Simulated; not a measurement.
# Charge state 0 of C_O in SiO2 (P3_121)

Aim: the structure, spin and electronic states of C_O in SiO2 (P3_121) with charge 0. The model is a cell of 72 host atoms with 1 O taken out and 1 C put in.

Calculated with an electronic-structure code; plane-wave PAW DFT, r2SCAN; relaxation and single points of a defect supercell.

## (1) The starting structure

The cell holds 72 atoms: 24 Si, 47 O and 1 C. Cell: a = 9.842 Å, b = 9.842 Å, c = 10.833 Å, α = 90.0°, β = 90.0°, γ = 120.0°. It derives from SiO2 (space group P3_121). Nearest the centre at fractional (0.293, 0.428, 0.559): C14 at 0.00 Å, Si10 at 1.61 Å, Si30 at 1.62 Å, O16 at 2.62 Å, O34 at 2.62 Å, O9 at 2.62 Å, O35 at 2.64 Å, O4 at 2.65 Å.

Structure file:

```xyz
72
Lattice="9.8422 0.0000 0.0000 -4.9211 8.5236 0.0000 0.0000 0.0000 10.8331" Properties=species:S:1:pos:R:3 pbc="T T T"
Si    1.3066    2.2631    0.0000
Si   -1.1539    1.9987    3.6110
Si    2.3079    0.0000    1.8055
O     0.3072    1.7610    4.2497
O     0.7818    3.6474    0.6387
O    -1.0891    3.1152    2.4442
O     1.3715    1.1466    1.1668
O     3.2424    0.6144    2.9723
O     2.7678    2.5008    4.7778
Si    1.3066    2.2631    5.4165
Si   -1.1539    1.9987    9.0276
Si    2.3079    0.0000    7.2220
O     0.3072    1.7610    9.6663
C     0.7818    3.6474    6.0552
O    -1.0891    3.1152    7.8608
O     1.3715    1.1466    6.5833
O     3.2424    0.6144    8.3889
O     2.7678    2.5008   10.1944
Si   -1.1539    6.5249    0.0000
Si   -3.6145    6.2605    3.6110
Si   -0.1527    4.2618    1.8055
O    -2.1533    6.0228    4.2497
O    -1.6787    7.9092    0.6387
O    -3.5496    7.3770    2.4442
O    -1.0891    5.4084    1.1668
O     0.7818    4.8762    2.9723
O     0.3072    6.7626    4.7778
Si   -1.1539    6.5249    5.4165
Si   -3.6145    6.2605    9.0276
Si   -0.1527    4.2618    7.2220
O    -2.1533    6.0228    9.6663
O    -1.6787    7.9092    6.0552
O    -3.5496    7.3770    7.8608
O    -1.0891    5.4084    6.5833
O     0.7818    4.8762    8.3889
O     0.3072    6.7626   10.1944
Si    6.2277    2.2631    0.0000
Si    3.7672    1.9987    3.6110
Si    7.2290    0.0000    1.8055
O     5.2283    1.7610    4.2497
O     5.7029    3.6474    0.6387
O     3.8320    3.1152    2.4442
O     6.2926    1.1466    1.1668
O     8.1635    0.6144    2.9723
O     7.6889    2.5008    4.7778
Si    6.2277    2.2631    5.4165
Si    3.7672    1.9987    9.0276
Si    7.2290    0.0000    7.2220
O     5.2283    1.7610    9.6663
O     5.7029    3.6474    6.0552
O     3.8320    3.1152    7.8608
O     6.2926    1.1466    6.5833
O     8.1635    0.6144    8.3889
O     7.6889    2.5008   10.1944
Si    3.7672    6.5249    0.0000
Si    1.3066    6.2605    3.6110
Si    4.7684    4.2618    1.8055
O     2.7678    6.0228    4.2497
O     3.2424    7.9092    0.6387
O     1.3715    7.3770    2.4442
O     3.8320    5.4084    1.1668
O     5.7029    4.8762    2.9723
O     5.2283    6.7626    4.7778
Si    3.7672    6.5249    5.4165
Si    1.3066    6.2605    9.0276
Si    4.7684    4.2618    7.2220
O     2.7678    6.0228    9.6663
O     3.2424    7.9092    6.0552
O     1.3715    7.3770    7.8608
O     3.8320    5.4084    6.5833
O     5.7029    4.8762    8.3889
O     5.2283    6.7626   10.1944
```

Known beforehand: the electronic dielectric constant, (2.49, 2.49, 2.52), and the static one, (4.64, 4.64, 4.86), computed on the host (DFPT, PBEsol, on the r2SCAN cell), and a cell off the functional's own equilibrium shifts the ionic part.

The cell's shortest repeat is 9.8 Å.

The total moment is held at 2 μB.

## (2) Relaxation, r2SCAN

Each atom starts 0.05 Å or so off its site in a random direction. Forces are taken at one point at (¼, ¼, ¼). The moment is locked at 2 μB to get this spin state; other moments, where tried, are runs of their own.

q0_M2.relax/input.yaml

```yaml
crystal:
  lattice:
    - [4.92110207, 0.0, 0.0]
    - [-2.46055103, 4.2617994, 0.0]
    - [0.0, 0.0, 5.41653476]
  atoms:
    - { symbol: Si, position: [0.53102872, 0.53102872, 0.0] }
    - { symbol: Si, position: [0.0, 0.46897128, 0.66666667] }
    - { symbol: Si, position: [0.46897128, 0.0, 0.33333333] }
    - { symbol: O, position: [0.26903805, 0.413213, 0.78458424] }
    - { symbol: O, position: [0.586787, 0.85582505, 0.11791757] }
    - { symbol: O, position: [0.14417495, 0.73096195, 0.4512509] }
    - { symbol: O, position: [0.413213, 0.26903805, 0.21541576] }
    - { symbol: O, position: [0.73096195, 0.14417495, 0.5487491] }
    - { symbol: O, position: [0.85582505, 0.586787, 0.88208243] }
  supercell: [2, 2, 2]
  defects: [{ substitution: { at: 13, symbol: C } }]
basis:
  ecutwfc: 500
  xc_grid: 2
hamiltonian:
  xc: r2scan
  pseudopotentials: { kind: paw, paw: { folder: soft_1 } }
kpoints:
  mp_grid: { grid: [1, 1, 1], shift: [0.25, 0.25, 0.25] }
magnetization:
  spin_polarized: true
  initial_magnetization: 2
  spin_locking: { lock_magnetization: hard }
scf:
  occupations: { method: fixed }
  max_iter: 100
output:
  forces: true
  charged_corrections: { epsilon: [2.49, 2.49, 2.52], static_epsilon: [4.64, 4.64, 4.86] }
relax:
  f_tol: 0.02
  max_steps: 80
  random_displacement: { amplitude: 0.05, seed: 3749 }
checkpoint:
  write: "../q0_M2.relax.run"
  compress: false
  write_wavefunctions: true
  write_every: 100000
```

The run is started by

```bash
$ dft run input.yaml --threads 4 --pin off --max-ram 15073MiB --backend cpu --events-out ev --progress --plain --runs-dir out
```

Numbers of over 12 decimals in the logs are rounded to 6 here.

What it wrote:

```text
[... repeated set-up lines and file paths are left out, and long positions are rounded to six places ...]
Warning: This run holds its total moment fixed (magnetization.spin_locking.lock_magnetization: hard) and mixes its density by anderson or broyden (scf.mixing.algorithm, typed or taken by auto). [...]
Engine: dft, aarch64-unknown-linux-gnu
Pseudopotentials: kind: paw
Pseudopotential: Si, paw, valence charge 4, recommended cutoff 500 eV (meta_gga), soft_1/Si.paw
Pseudopotential: O, paw, valence charge 6, recommended cutoff 500 eV (meta_gga), soft_1/O.paw
Pseudopotential: C, paw, valence charge 4, recommended cutoff 500 eV (meta_gga), soft_1/C.paw
Functional definition: r2SCAN
  parameter k0 = 0.174
  parameter k1 = 0.065
  parameter a1 = 4.9479
  exchange = r2scan_x(k0 = k0, k1 = k1, a1 = a1)
  correlation = r2scan_c
Crystal: 72 atoms, lattice volume = 908.797 Å³
Basis set: ecut = 500 eV, 23025 PW (Γ), exchange–correlation on 144×144×160 points (8 copies of the dense FFT grid, shifted against one another)
Bands: 264, of which v1, the nominal top of the filled ones, is band 191 counted from 1 (190 counted from 0)
Symmetry: 1 space group operations
k-points: 1
Non-local potential: Si, projectors of the file, l = 0: 2, l = 1: 2, l = 2: 1
Non-local potential: O, projectors of the file, l = 0: 2, l = 1: 2, l = 2: 1
Non-local potential: C, projectors of the file, l = 0: 2, l = 1: 2, l = 2: 1
PAW form: soft (Blöchl's): semilocal exchange-correlation on the pseudo side does not see the compensation charge
PAW frozen core: Si, regenerated for the run's functional (the file was generated under x = pbe(κ = 0.804, μ = 0.219515), c = pbe(β = 0.066725))
PAW frozen core: O, regenerated for the run's functional (the file was generated under x = pbe(κ = 0.804, μ = 0.219515), c = pbe(β = 0.066725))
PAW frozen core: C, regenerated for the run's functional (the file was generated under x = pbe(κ = 0.804, μ = 0.219515), c = pbe(β = 0.066725))
PAW one-centre angular grid: Si, 302 points (default); XC on 160 Gauss nodes
PAW one-centre angular grid: O, 302 points (default); XC on 160 Gauss nodes
PAW one-centre angular grid: C, 302 points (default); XC on 219 of its mesh's 2255 points in the sphere
Initial density: superposition of atomic densities (chi_scale 0.1, normalization cell, long waves kept (reshape's long-wave potential 0.24 eV rms))
Starting moments: Σ|m| = 2 μB on 72 of 72 sites
Initial wavefunctions: pseudopotential atomic-orbital guess
Functional: x = r2scan, c = r2scan; τ floored in thin density (d = 2e-4 eV/Å³)
SCF iter   1: F=—  HF=-42424.494501 eV  |F-HF|=—  |Δ(HF+E_count)|=         —  Δρ=6.61e-2 (↑6.61e-2 ↓6.52e-2)  dr2=1.42e2  dr2_τ=4.18e0  dr2_m=7.77e-1  M=2.000 μB ∫|m|=2.070 μB  β_m=1.20  ethr=3.10e-3  ⟨swp⟩=6.0  Hψ=1724  notcnv=0  defer=138
preconditioner: auto → Resta (q_TF=auto, 2.361 Å⁻¹)  ε∞=2.6  [insulator: Δε(μ)=0.274 eV  Ē_g=18.996 eV  n_scr=212 (ndim 8)  ℏωp=24.1 eV  f_vac=0.003  ε∞_Penn≈2.6]
spin=Collinear: Resta preconditioning applied to the charge; magnetization (m = ρ↑ − ρ↓) channel mixes plain (no charge-response kernel on spin).
SCF iter   2: F=—  HF=-42397.674009 eV  |F-HF|=—  |Δ(HF+E_count)|=    2.68e1  Δρ=3.32e-2 (↑3.25e-2 ↓3.32e-2)  dr2=3.70e1  dr2_τ=4.13e-1  dr2_m=5.27e-2  M=2.000 μB ∫|m|=2.215 μB  β_m=1.20  ethr=3.10e-3  ⟨swp⟩=4.0  Hψ=1083  notcnv=0  defer=141  κ⁻¹=1.0e0(r=1)
SCF iter   3: F=—  HF=-42395.907366 eV  |F-HF|=—  |Δ(HF+E_count)|=    1.77e0  Δρ=1.66e-2 (↑1.65e-2 ↓1.66e-2)  dr2=4.94e0  dr2_τ=6.11e0  dr2_m=4.52e-2  M=2.000 μB ∫|m|=2.375 μB  β_m=1.20  ethr=3.10e-3  ⟨swp⟩=3.0  Hψ=785  notcnv=0  defer=140  κ⁻¹=8.9e-2(r=2)
SCF iter   4: F=—  HF=-42395.254797 eV  |F-HF|=—  |Δ(HF+E_count)|=   6.53e-1  Δρ=1.24e-2 (↑1.23e-2 ↓1.24e-2)  dr2=2.58e0  dr2_τ=5.44e-2  dr2_m=2.18e-3  M=2.000 μB ∫|m|=2.134 μB  β_m=1.20  ethr=1.29e-3  ⟨swp⟩=2.5  Hψ=839  notcnv=0  defer=141  κ⁻¹=1.3e-2(r=3)
SCF iter   5: F=—  HF=-42395.649113 eV  |F-HF|=—  |Δ(HF+E_count)|=   3.94e-1  Δρ=4.30e-3 (↑4.30e-3 ↓4.25e-3)  dr2=3.04e-1  dr2_τ=8.80e-3  dr2_m=5.34e-3  M=2.000 μB ∫|m|=2.107 μB  β_m=1.20  ethr=6.75e-4  ⟨swp⟩=2.5  Hψ=686  notcnv=0  defer=142  κ⁻¹=9.5e-3(r=4)
SCF iter   6: F=—  HF=-42395.738870 eV  |F-HF|=—  |Δ(HF+E_count)|=   8.98e-2  Δρ=1.18e-3 (↑1.04e-3 ↓1.18e-3)  dr2=3.64e-2  dr2_τ=7.55e-4  dr2_m=4.30e-4  M=2.000 μB ∫|m|=2.102 μB  β_m=1.20  ethr=7.95e-5  ⟨swp⟩=2.5  Hψ=695  notcnv=0  defer=142  κ⁻¹=3.5e-4(r=5)
SCF iter   7: F=—  HF=-42395.751684 eV  |F-HF|=—  |Δ(HF+E_count)|=   1.28e-2  Δρ=6.13e-4 (↑6.13e-4 ↓5.93e-4)  dr2=8.93e-3  dr2_τ=2.02e-4  dr2_m=5.59e-5  M=2.000 μB ∫|m|=2.096 μB  β_m=1.20  ethr=9.54e-6  ⟨swp⟩=3.0  Hψ=833  notcnv=0  defer=142  κ⁻¹=8.8e-5(r=6)
SCF iter   8: F=—  HF=-42395.757654 eV  |F-HF|=—  |Δ(HF+E_count)|=   5.97e-3  Δρ=3.10e-4 (↑2.76e-4 ↓3.10e-4)  dr2=1.83e-3  dr2_τ=4.70e-5  dr2_m=2.67e-5  M=2.000 μB ∫|m|=2.091 μB  β_m=1.20  ethr=2.34e-6  ⟨swp⟩=2.5  Hψ=685  notcnv=0  defer=142  κ⁻¹=1.1e-5(r=7)
SCF iter   9: F=—  HF=-42395.759146 eV  |F-HF|=—  |Δ(HF+E_count)|=   1.49e-3  Δρ=1.29e-4 (↑1.29e-4 ↓1.19e-4)  dr2=3.78e-4  dr2_τ=6.93e-6  dr2_m=7.93e-6  M=2.000 μB ∫|m|=2.091 μB  β_m=1.20  ethr=4.79e-7  ⟨swp⟩=2.0  Hψ=684  notcnv=0  defer=142  κ⁻¹=4.0e-6(r=8)
SCF iter  10: F=—  HF=-42395.759440 eV  |F-HF|=—  |Δ(HF+E_count)|=   2.94e-4  Δρ=4.30e-5 (↑4.08e-5 ↓4.30e-5)  dr2=4.03e-5  dr2_τ=9.04e-7  dr2_m=8.28e-7  M=2.000 μB ∫|m|=2.090 μB  β_m=1.20  ethr=9.89e-8  ⟨swp⟩=2.5  Hψ=675  notcnv=0  defer=142  κ⁻¹=1.3e-6(r=8)
SCF iter  11: F=-42395.759472 eV  HF=-42395.759467 eV  |F-HF|=5.83e-6  |Δ(HF+E_count)|=   2.64e-5  Δρ=2.15e-5 (↑2.15e-5 ↓2.10e-5)  dr2=9.77e-6  dr2_τ=2.33e-7  dr2_m=1.41e-7  M=2.000 μB ∫|m|=2.090 μB  ethr=2.62e-9  ⟨swp⟩=4.5  Hψ=1589  notcnv=0
SCF 1 converged in 11 iterations: F = -42395.759472 eV  dr2 = 9.77e-6
  greatest PAW one-centre occupation: 0.874 electrons in one spin orbital (limit 2), on the O atom at site 24 (counted from 0), in its partial waves of l = 0
relax step   1: F+E_penalty+E_count = -42395.75947234 eV  Δ(F+E_penalty+E_count) = +0.000e0 eV  max|allowed force component| = 8.474e0 eV/Å  Δτ_max = 0.0000 Å  (11 SCF iters, dr2 threshold 1.00e-5 eV, accepted)
[... the SCF cycles and remarks between the steps are left out from here to the last step ...]
relax step   2: F+E_penalty+E_count = -42398.29116780 eV  Δ(F+E_penalty+E_count) = -2.532e0 eV  max|allowed force component| = 4.265e0 eV/Å  Δτ_max = 0.0845 Å  (7 SCF iters, dr2 threshold 1.00e-4 eV, accepted)
relax step   3: F+E_penalty+E_count = -42399.69909448 eV  Δ(F+E_penalty+E_count) = -1.408e0 eV  max|allowed force component| = 6.195e-1 eV/Å  Δτ_max = 0.1857 Å  (8 SCF iters, dr2 threshold 1.00e-4 eV, accepted)
relax step   4: F+E_penalty+E_count = -42399.82963827 eV  Δ(F+E_penalty+E_count) = -1.305e-1 eV  max|allowed force component| = 5.823e-1 eV/Å  Δτ_max = 0.2000 Å  (8 SCF iters, dr2 threshold 2.40e-5 eV, accepted)
relax step   5: F+E_penalty+E_count = -42399.88416646 eV  Δ(F+E_penalty+E_count) = -5.453e-2 eV  max|allowed force component| = 1.418e-1 eV/Å  Δτ_max = 0.1626 Å  (7 SCF iters, dr2 threshold 2.12e-5 eV, accepted)
relax step   6: F+E_penalty+E_count = -42399.88629844 eV  Δ(F+E_penalty+E_count) = -2.132e-3 eV  max|allowed force component| = 1.077e-2 eV/Å  Δτ_max = 0.0161 Å  (7 SCF iters, dr2 threshold 1.26e-6 eV, accepted)
iter 1 solved again at ethr=1.14e-10 eV; its pass at ethr=3.10e-3 eV (dr2=4.36e-7 eV) is discarded
SCF iter   1: F=—  HF=-42399.886298 eV  |F-HF|=—  |Δ(HF+E_count)|=         —  Δρ=4.52e-6 (↑4.49e-6 ↓4.52e-6)  dr2=4.36e-7  dr2_τ=1.25e-8  dr2_m=2.76e-9  M=2.000 μB ∫|m|=2.088 μB  β_m=1.20  ethr=1.14e-10  ⟨swp⟩=1.0  Hψ=1202  notcnv=0  defer=136
SCF iter   2: F=—  HF=-42399.886298 eV  |F-HF|=—  |Δ(HF+E_count)|=   2.72e-7  Δρ=3.34e-6 (↑3.33e-6 ↓3.34e-6)  dr2=2.66e-7  dr2_τ=6.20e-9  dr2_m=1.35e-10  M=2.000 μB ∫|m|=2.088 μB  β_m=1.20  ethr=1.14e-10  ⟨swp⟩=1.5  Hψ=536  notcnv=0  defer=136  κ⁻¹=1.0e0(r=1)
SCF iter   3: F=-42399.886299 eV  HF=-42399.886298 eV  |F-HF|=2.29e-8  |Δ(HF+E_count)|=   3.74e-7  Δρ=8.40e-7 (↑8.40e-7 ↓8.14e-7)  dr2=2.61e-8  dr2_τ=4.10e-10  dr2_m=7.43e-10  M=2.000 μB ∫|m|=2.088 μB  ethr=2.62e-11  ⟨swp⟩=2.0  Hψ=1597  notcnv=0
SCF 7 converged in 3 iterations: F = -42399.886299 eV  dr2 = 2.61e-8
relax step   7: F+E_penalty+E_count = -42399.88629852 eV  Δ(F+E_penalty+E_count) = -8.223e-8 eV  max|allowed force component| = 1.074e-2 eV/Å  Δτ_max = 0.0000 Å  (3 SCF iters, accepted)
NSCF: frozen V_eff on 1 k-points
the band table was solved once a step of the walk had ended and its energy, with any forces and stress, was formed, with the checks that follow a solve (2882 applications of the Hamiltonian). They found nothing against the state; [...]
iter 1 solved again at ethr=6.84e-12 eV; its pass at ethr=3.10e-3 eV (dr2=2.61e-8 eV) is discarded
SCF iter   1: F=—  HF=-42399.886298 eV  |F-HF|=—  |Δ(HF+E_count)|=         —  Δρ=8.41e-7 (↑8.41e-7 ↓8.15e-7)  dr2=2.62e-8  dr2_τ=4.10e-10  dr2_m=7.43e-10  M=2.000 μB ∫|m|=2.088 μB  β_m=1.20  ethr=6.84e-12  ⟨swp⟩=1.0  Hψ=1468  notcnv=0
SCF iter   2: F=-42399.886299 eV  HF=-42399.886299 eV  |F-HF|=1.43e-8  |Δ(HF+E_count)|=   1.13e-8  Δρ=5.64e-7 (↑5.64e-7 ↓5.64e-7)  dr2=1.53e-8  dr2_τ=1.14e-10  dr2_m=2.89e-11  M=2.000 μB ∫|m|=2.088 μB  ethr=6.84e-12  ⟨swp⟩=3.0  Hψ=1205  notcnv=0
SCF 8 converged in 2 iterations: F = -42399.886299 eV  dr2 = 1.53e-8
NSCF: frozen V_eff on 1 k-points
the band table was solved once a step of the walk had ended and its energy, with any forces and stress, was formed, with the checks that follow a solve (1858 applications of the Hamiltonian). They found nothing against the state; [...]
SCF converged after 2 iterations
Stability not checked: this state was not tested for a lower state beside it, because the mixer in use, unlike msr1, does not test its closes by its own steps (another_mixer; see scf.mixing.algorithm and scf.lower_state_search)
Magnetization: 2.0000 μB (192.0000 up, 190.0000 down)
Absolute magnetization: 2.0897 μB (∫|ρ↑−ρ↓|, with the PAW one-centre terms)
Spin contamination: 0.0108 ħ² per cell (⟨S²⟩ above its minimum at these occupations)
Per-site moments (μB) at R_I (Å): [(2.1710091056808103e-6, 0.665372), (-7.655757489534524e-5, 0.664051), (7.811699723705478e-6, 0.663950), [... 69 left out ...]
Free energy (F): -42399.886299 eV
Harris-Foulkes:  -42399.886299 eV  (|F-HF|=1.43e-8)
Internal energy: -42399.886299 eV  (E = F + TS)
E sigma→0 (E₀):  -42399.886299 eV
Fermi energy:    3.338628 (↑ 3.338628, ↓ 2.183249) eV
--- Per-component energies (eV) ---
  E_band       = -1905.792912
  E_kinetic    = 9315.084611
  E_local      = -23186.605316  (includes V_loc(G=0)·N_el)
  E_nonlocal   = 2964.499926
  E_hartree    = 8515.784158
  E_xc         = -4696.883410
  E_vxc        = -6183.641873  (∫ρ·V_xc dr)
  E_paw        = -20340.509130  (= ΣΔE_a)
  E_vpaw       = -2232.303195  (= ΣTr[D̂ρ^β])
  E_aug_tail   = 0.013323  (compensation charges beyond the density's cutoff)
  E_vtau       = 385.591331  (kinetic-family band-sum trace: ∫τ·v_τ [+ j·A + Jᵃ·Aᵃ] dr)
  E_ewald      = -14967.910058
  E_core_change = -3.360401  (= ΣΔE_core)
  E_smearing   = -0.000000  (= −TS)
  E_closure    = -0.000000  (closes the sum)
  Σ components = -42399.886299   (vs F -42399.886299, Δ=0.00e0)
--- Forces (eV/Å), atoms counted from 1 ---
  atom   1  Si     0.00277211     0.00063089    -0.00155661
  atom   2  Si    -0.00583615    -0.00015501    -0.00089479
  [... 1 atom left out ...]
  atom   4  O      0.00431578     0.00406961     0.00121395
  [... 4 atoms left out ...]
  atom   9  O     -0.00456361     0.00097504    -0.00220188
  atom  10  Si     0.00987931    -0.01072177    -0.00049897
  [... 3 atoms left out ...]
  atom  14  C      0.00234958    -0.00069855    -0.00016898
  atom  15  O     -0.00473394    -0.00315112     0.00316833
  atom  16  O     -0.00052635    -0.00247215     0.00378206
  [... 9 atoms left out ...]
  atom  26  O     -0.00073947     0.00079356    -0.00125884
  [... 3 atoms left out ...]
  atom  30  Si     0.00023205    -0.00912758    -0.00201211
  [... 3 atoms left out ...]
  atom  34  O     -0.00108939     0.00585175    -0.00314809
  atom  35  O     -0.00126053     0.00044075    -0.00128646
  [... 37 atoms left out ...]
  max |Σ_I F_I| component: 2.36e-3 eV/Å
--- Band table (eV) ---
  k-point 0 ↑: bands = ["-18.1626", "-18.0219", "-17.9959", "-17.9383", [... 256 left out ...] "14.8932", "14.9915", "15.0395", "15.0701"]
  k-point 0 ↓: bands = ["-18.1591", "-18.0188", "-17.9922", "-17.9340", [... 256 left out ...] "14.9300", "15.0197", "15.0826", "15.0888"]
--- Relaxed structure (7 steps of the walk, 7 accepted, 0 SCFs on fresh bases) ---
  F+E_penalty+E_count = -42399.88629852 eV   max|allowed force component| = 1.074e-2 eV/Å
  atoms:
    - { symbol: Si, position: [0.268935, 0.269602, -0.000381] }
    - { symbol: Si, position: [0.002389, 0.231026, 0.331130] }
    [... 1 atom left out ...]
    - { symbol: O, position: [0.137084, 0.197506, 0.382420] }
    [... 4 atoms left out ...]
    - { symbol: O, position: [0.429836, 0.276995, 0.440386] }
    - { symbol: Si, position: [0.266871, 0.256092, 0.492185] }
    [... 3 atoms left out ...]
    - { symbol: C, position: [0.297974, 0.436980, 0.556780] }
    - { symbol: O, position: [0.067018, 0.374731, 0.732632] }
    - { symbol: O, position: [0.200243, 0.129762, 0.604403] }
    [... 9 atoms left out ...]
    - { symbol: O, position: [0.362830, 0.570269, 0.276709] }
    [... 3 atoms left out ...]
    - { symbol: Si, position: [0.229431, 0.514368, 0.676176] }
    [... 3 atoms left out ...]
    - { symbol: O, position: [0.199709, 0.648356, 0.617166] }
    - { symbol: O, position: [0.357732, 0.581702, 0.786190] }
    [... 37 atoms left out ...]
```

The job ended after 4.7 min (4 threads of Arm Neoverse V1, shared host; peak memory 3.6 GiB).

Relaxation path:

```
step  energy less that of the first step (eV)  largest force component (eV/Å)
   1                                   0.0000                          8.4743
   2                                  -2.5317                          4.2649
   3                                  -3.9396                          0.6195
   4                                  -4.0702                          0.5823
   5                                  -4.1247                          0.1418
   6                                  -4.1268                          0.0108
   7                                  -4.1268                          0.0107
```

The atoms that moved most (Å, from the sites as typed, ahead of the random displacement, the mean shift of all atoms taken out):

```
atom      dx      dy      dz  length
 O34  -0.143   0.118   0.098   0.210
Si30  -0.128   0.123   0.099   0.203
 O35  -0.131   0.082   0.124   0.198
  O9   0.092  -0.140  -0.011   0.168
  O4   0.063  -0.077  -0.111   0.149
 O15  -0.103   0.079   0.072   0.148
Si10   0.052  -0.080  -0.089   0.130
 O40   0.103  -0.021  -0.062   0.122
```

The largest force component ends at 0.0107 eV/Å, within the tolerance of 0.02 eV/Å. The energy fell by 4.13 eV, counted from the randomly displaced start.

Neighbours of C14 at the end:

```
atom  distance (Å)
Si10         1.791
Si30         1.795
 O16         2.725
 O34         2.776
 O35         2.777
 O15         2.789
  O9         2.792
  O4         2.810
```

(Part 1 of 2 ends here.)

[Logs are printed without paths, hosts, clocks, repeated set-up lines and the standing remarks that a program may print on its own settings, such as how far it seeks lower states.]

[Hosts, paths, dates, database ids (printed as entryN), source tags and the programs' standing remarks are cut or masked in the printed files.]

[A defect's name tells the site on which it was built; relaxed atoms can leave that site.]

[For some hosts the program warned that the k-mesh of the response run may be too coarse for force constants and the static dielectric constant; such warnings are not shown here.]
